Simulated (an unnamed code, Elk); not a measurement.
**Optical response of a layer of TiS2**

A sheet has no bulk dielectric constant, so the results for TiS2 are given per area. The cell is first relaxed with the unnamed code.

Method: DFT, PBEsol, all-electron APW+lo, Dirac cores, scalar-relativistic bands, independent-particle optical response without local fields, in Elk 11.2.3 (patched build).

Most raw output is cut from this account.

### Step 1. Starting point

The cell holds 3 atoms: 1 Ti and 2 S. Cell: a = 3.426 Å, b = 3.426 Å, c = 29.406 Å, α = 90.0°, β = 90.0°, γ = 120.0°. It derives from TiS2. One layer cut from layered TiS2. Vacuum lies along c. The height across the vacuum is the one that the program set for its solve, not the one typed.

### Step 2. Relaxation

The structure was built or cut out here, so it is relaxed before any spectrum is computed.

This step: DFT, PBEsol, plane-wave PAW, default files, scalar-relativistic, relaxation (unnamed code).

Input file input.yaml:

```yaml
crystal:
  lattice:
    - [3.4257416898, 2.9e-09, 0.0]
    - [-1.7128708474, 2.9667793287, 0.0]
    - [0.0, 0.0, 18.80316428]
  atoms:
    - { symbol: Ti, position: [0.0, 0.0, 0.50009234] }
    - { symbol: S, position: [0.6666666667, 0.3333333333, 0.5745397] }
    - { symbol: S, position: [0.3333333333, 0.6666666667, 0.4254603] }
  periodic: [true, true, false]
kpoints:
  mp_grid: { grid: [8, 8, 1] }
scf:
  occupations: { method: fermi_dirac, width: 0.05 }
hamiltonian:
  xc: pbesol
output:
  forces: true
  stress: true
relax:
  f_tol: 0.02
  max_steps: 50
  cell: {}
```

Launch:

```console
> dft run input.yaml --threads 2 --pin off --max-ram 5120MiB --backend cpu --events-out ev --progress --plain --runs-dir out
```

Elapsed: 9.2 s, on 2 threads of Intel Xeon Platinum 8559C (Emerald Rapids), shared host; peak memory 0.52 GiB.

With the open boundary the program solves in a cell lengthened to 29.4 Å along the normal; volumes below are of that cell.

Relaxation path:

| step | energy less that of the first step (eV) | largest force component (eV/Å) | volume (Å³) |
| --- | --- | --- | --- |
| 1 | 0.0000 | 0.1281 | 298.87 |
| 2 | -0.0277 | 0.0862 | 288.95 |
| 3 | -0.0302 | 0.0916 | 284.59 |
| 4 | -0.0308 | 0.0320 | 284.60 |
| 5 | -0.0309 | 0.0005 | 285.07 |
| 6* | -0.0308 | 0.0006 | 285.07 |

Relaxation steps marked * repeat the geometry before them on a plane-wave basis chosen anew for their cell, so energy and pressure can jump there.

Forces are held to the 6 operations that the run works with; a distortion that breaks them can't arise in this run.

```
cell as run  before  after  change
      a (Å)   3.426  3.346  -2.3 %
      b (Å)   3.426  3.346  -2.3 %
```

The atoms that moved most (Å, along periodic axes as changes of fractional coordinates times the final cell, across vacuum about the mean position):

```csv
atom,dx,dy,dz,length
S2,0.000,0.000,0.027,0.027
S3,0.000,0.000,-0.026,0.026
```

Final coordinates:

```xyz
3
Lattice="3.3457 0.0000 0.0000 -1.6729 2.8975 0.0000 0.0000 0.0000 29.4063" Properties=species:S:1:pos:R:3
Ti    0.0000    0.0000    9.4022
S     1.6729    0.9658   10.8301
S     0.0000    1.9317    7.9742
```

The relaxation ends with a largest force component of 5.5e-4 eV/Å.

### Step 3. Ground state

First the ground state: is it a metal or has it a gap?

This step: DFT, PBEsol, all-electron APW+lo, Dirac cores, scalar-relativistic bands, ground state (Elk 11.2.3 (patched build)).

The cell differs from the one that the last finished run ended in (c 29.406 → 18.803 Å).

Input file elk.in:

```
tasks
  0
  120

xctype
  22

nempty
  14

lorbcnd
  .true.

rgkmax
  7.0

swidth
  0.0018375

maxscl
  100

epsengy
  1e-05

sppath
  './'

avec
  6.322540115565 0.000000005264 0.000000000000
  -3.161270062341 5.475480353893 0.000000000000
  0.000000000000 0.000000000000 35.532830765546

atoms
  2
  'Ti.in'
  1
  1.000000000000 1.000000000000 0.500000000000   0.000 0.000 0.000
  'S.in'
  2
  0.666666666667 0.333333333333 0.575942637400   0.000 0.000 0.000
  0.333333333333 0.666666666667 0.424057362600   0.000 0.000 0.000

ngridk
  14 14 1

vkloff
  0.2500 0.5000 0.0000
```

Launch:

```console
> OMP_NUM_THREADS=2 elk
```

Numbers from this step:

```
total energy           : -1650 Ha
Fermi energy           : -2.347 eV
DOS at the Fermi level : 0.5857 states/eV/cell
```

There are states at the Fermi level within the smearing, so the occupations stay smeared and the carriers get a Drude term.

### Step 4. Independent particles

With the density converged, the vertical transitions are summed over the zone.

This step: DFT, PBEsol, all-electron APW+lo, Dirac cores, scalar-relativistic bands, independent-particle optical response without local fields (Elk 11.2.3 (patched build)).

elk.in, as its differences from that of step 3:

```diff
@@ -1,4 +1,10 @@
 tasks
-  0
-  120
+  121
+
+optcomp
+  1 1
+  3 3
+
+intraband
+  .true.
 
@@ -17,9 +23,7 @@
 swidth
-  0.0018375
+  0.0110248
 
-maxscl
-  100
-
-epsengy
-  1e-05
+wplot
+  400 100 0
+  0.0 0.55124
```

Launch:

```console
> OMP_NUM_THREADS=2 elk
```

The absorbance of the free sheet, E ∥ x has structure finer than the step of the table below, so its rows give means over 0.5 eV, whole bins alone (the curve runs from 0.3 to 15.0 eV). Peaks (eV: height): 1.57: 9.79, 4.28: 12.3, 10.54: 12.9.

Sum at mesh points, not converged in k. Table of absorbance of the free sheet, E ∥ x by photon energy; means over each step:

```csv
photon energy (eV),"absorbance of the free sheet, E ∥ x (%)"
1.0,4.88
1.5,9.04
2.0,6.87
2.5,5.09
3.0,5.86
3.5,7.55
4.0,10.9
4.5,12.0
5.0,11.5
5.5,10.1
6.0,8.18
6.5,6.14
7.0,5.19
7.5,4.53
8.0,6.00
8.5,7.63
9.0,8.91
9.5,10.2
10.0,11.7
10.5,12.7
11.0,11.9
11.5,10.5
12.0,9.88
12.5,9.43
13.0,8.59
13.5,8.19
14.0,7.43
14.5,5.97
```

The Im polarisability per area, E ∥ x has structure finer than the step of the table below, so its rows give means over 0.5 eV, whole bins alone (the curve runs from 0.3 to 15.0 eV). Peaks (eV: height): 1.46: 11.3, 4.16: 5.21.

Sum at mesh points, not converged in k. Table of Im polarisability per area, E ∥ x by photon energy; means over each step:

photon energy (eV), Im polarisability per area, E ∥ x (Å) and a bar:
```
      1.0        8.0 ######################
      1.5       10.5 ##############################
      2.0        5.9 ################
      2.5        3.4 ########
      3.0        3.3 ########
      3.5        3.7 #########
      4.0        4.8 #############
      4.5        4.8 #############
      5.0        4.1 ##########
      5.5        3.2 ########
      6.0        2.3 #####
      6.5        1.6 ###
      7.0        1.2 ##
      7.5        1.0 #
      8.0        1.3 ##
      8.5        1.5 ###
      9.0        1.7 ###
      9.5        1.9 ####
     10.0        2.1 ####
     10.5        2.2 #####
     11.0        1.9 ####
     11.5        1.6 ###
     12.0        1.4 ##
     12.5        1.3 ##
     13.0        1.1 #
     13.5        1.0 #
     14.0        0.9 #
     14.5        0.7
```

### Step 5. What came out

What this shows: At this level (PBEsol, independent particles) the TiS2 sheet is metallic or nearly so and absorbs 5.5 % of green light at normal incidence. The carriers' damping of 0.3 eV is typed, not computed; it shapes the response at the lowest energies. The run has no spin polarisation; magnetic order or correlation, untested here, could change the spectrum. In the base run the cell is 18.8 Å high, and the in-plane polarisability is (ε − 1) times that height over 4π; a run in another cell uses its own height. The sum runs over mesh points 0.15 Å⁻¹ apart with no interpolation, so peaks are partly noise of the mesh, and the Drude plasma energy, a sum over the Fermi surface, isn't converged. Besides steps told in other documents, this task had 2 steps that ran out of time; those not told in a step above aren't shown.

[Machine, clock and banner lines and Python warnings are left out of the logs.]

[Logs are printed without paths, hosts, clocks, repeated set-up lines and the standing remarks that a program may print on its own settings, such as how far it seeks lower states.]

[Hosts, paths, dates, database ids (printed as entryN), source tags and the programs' standing remarks are cut or masked in the printed files.]
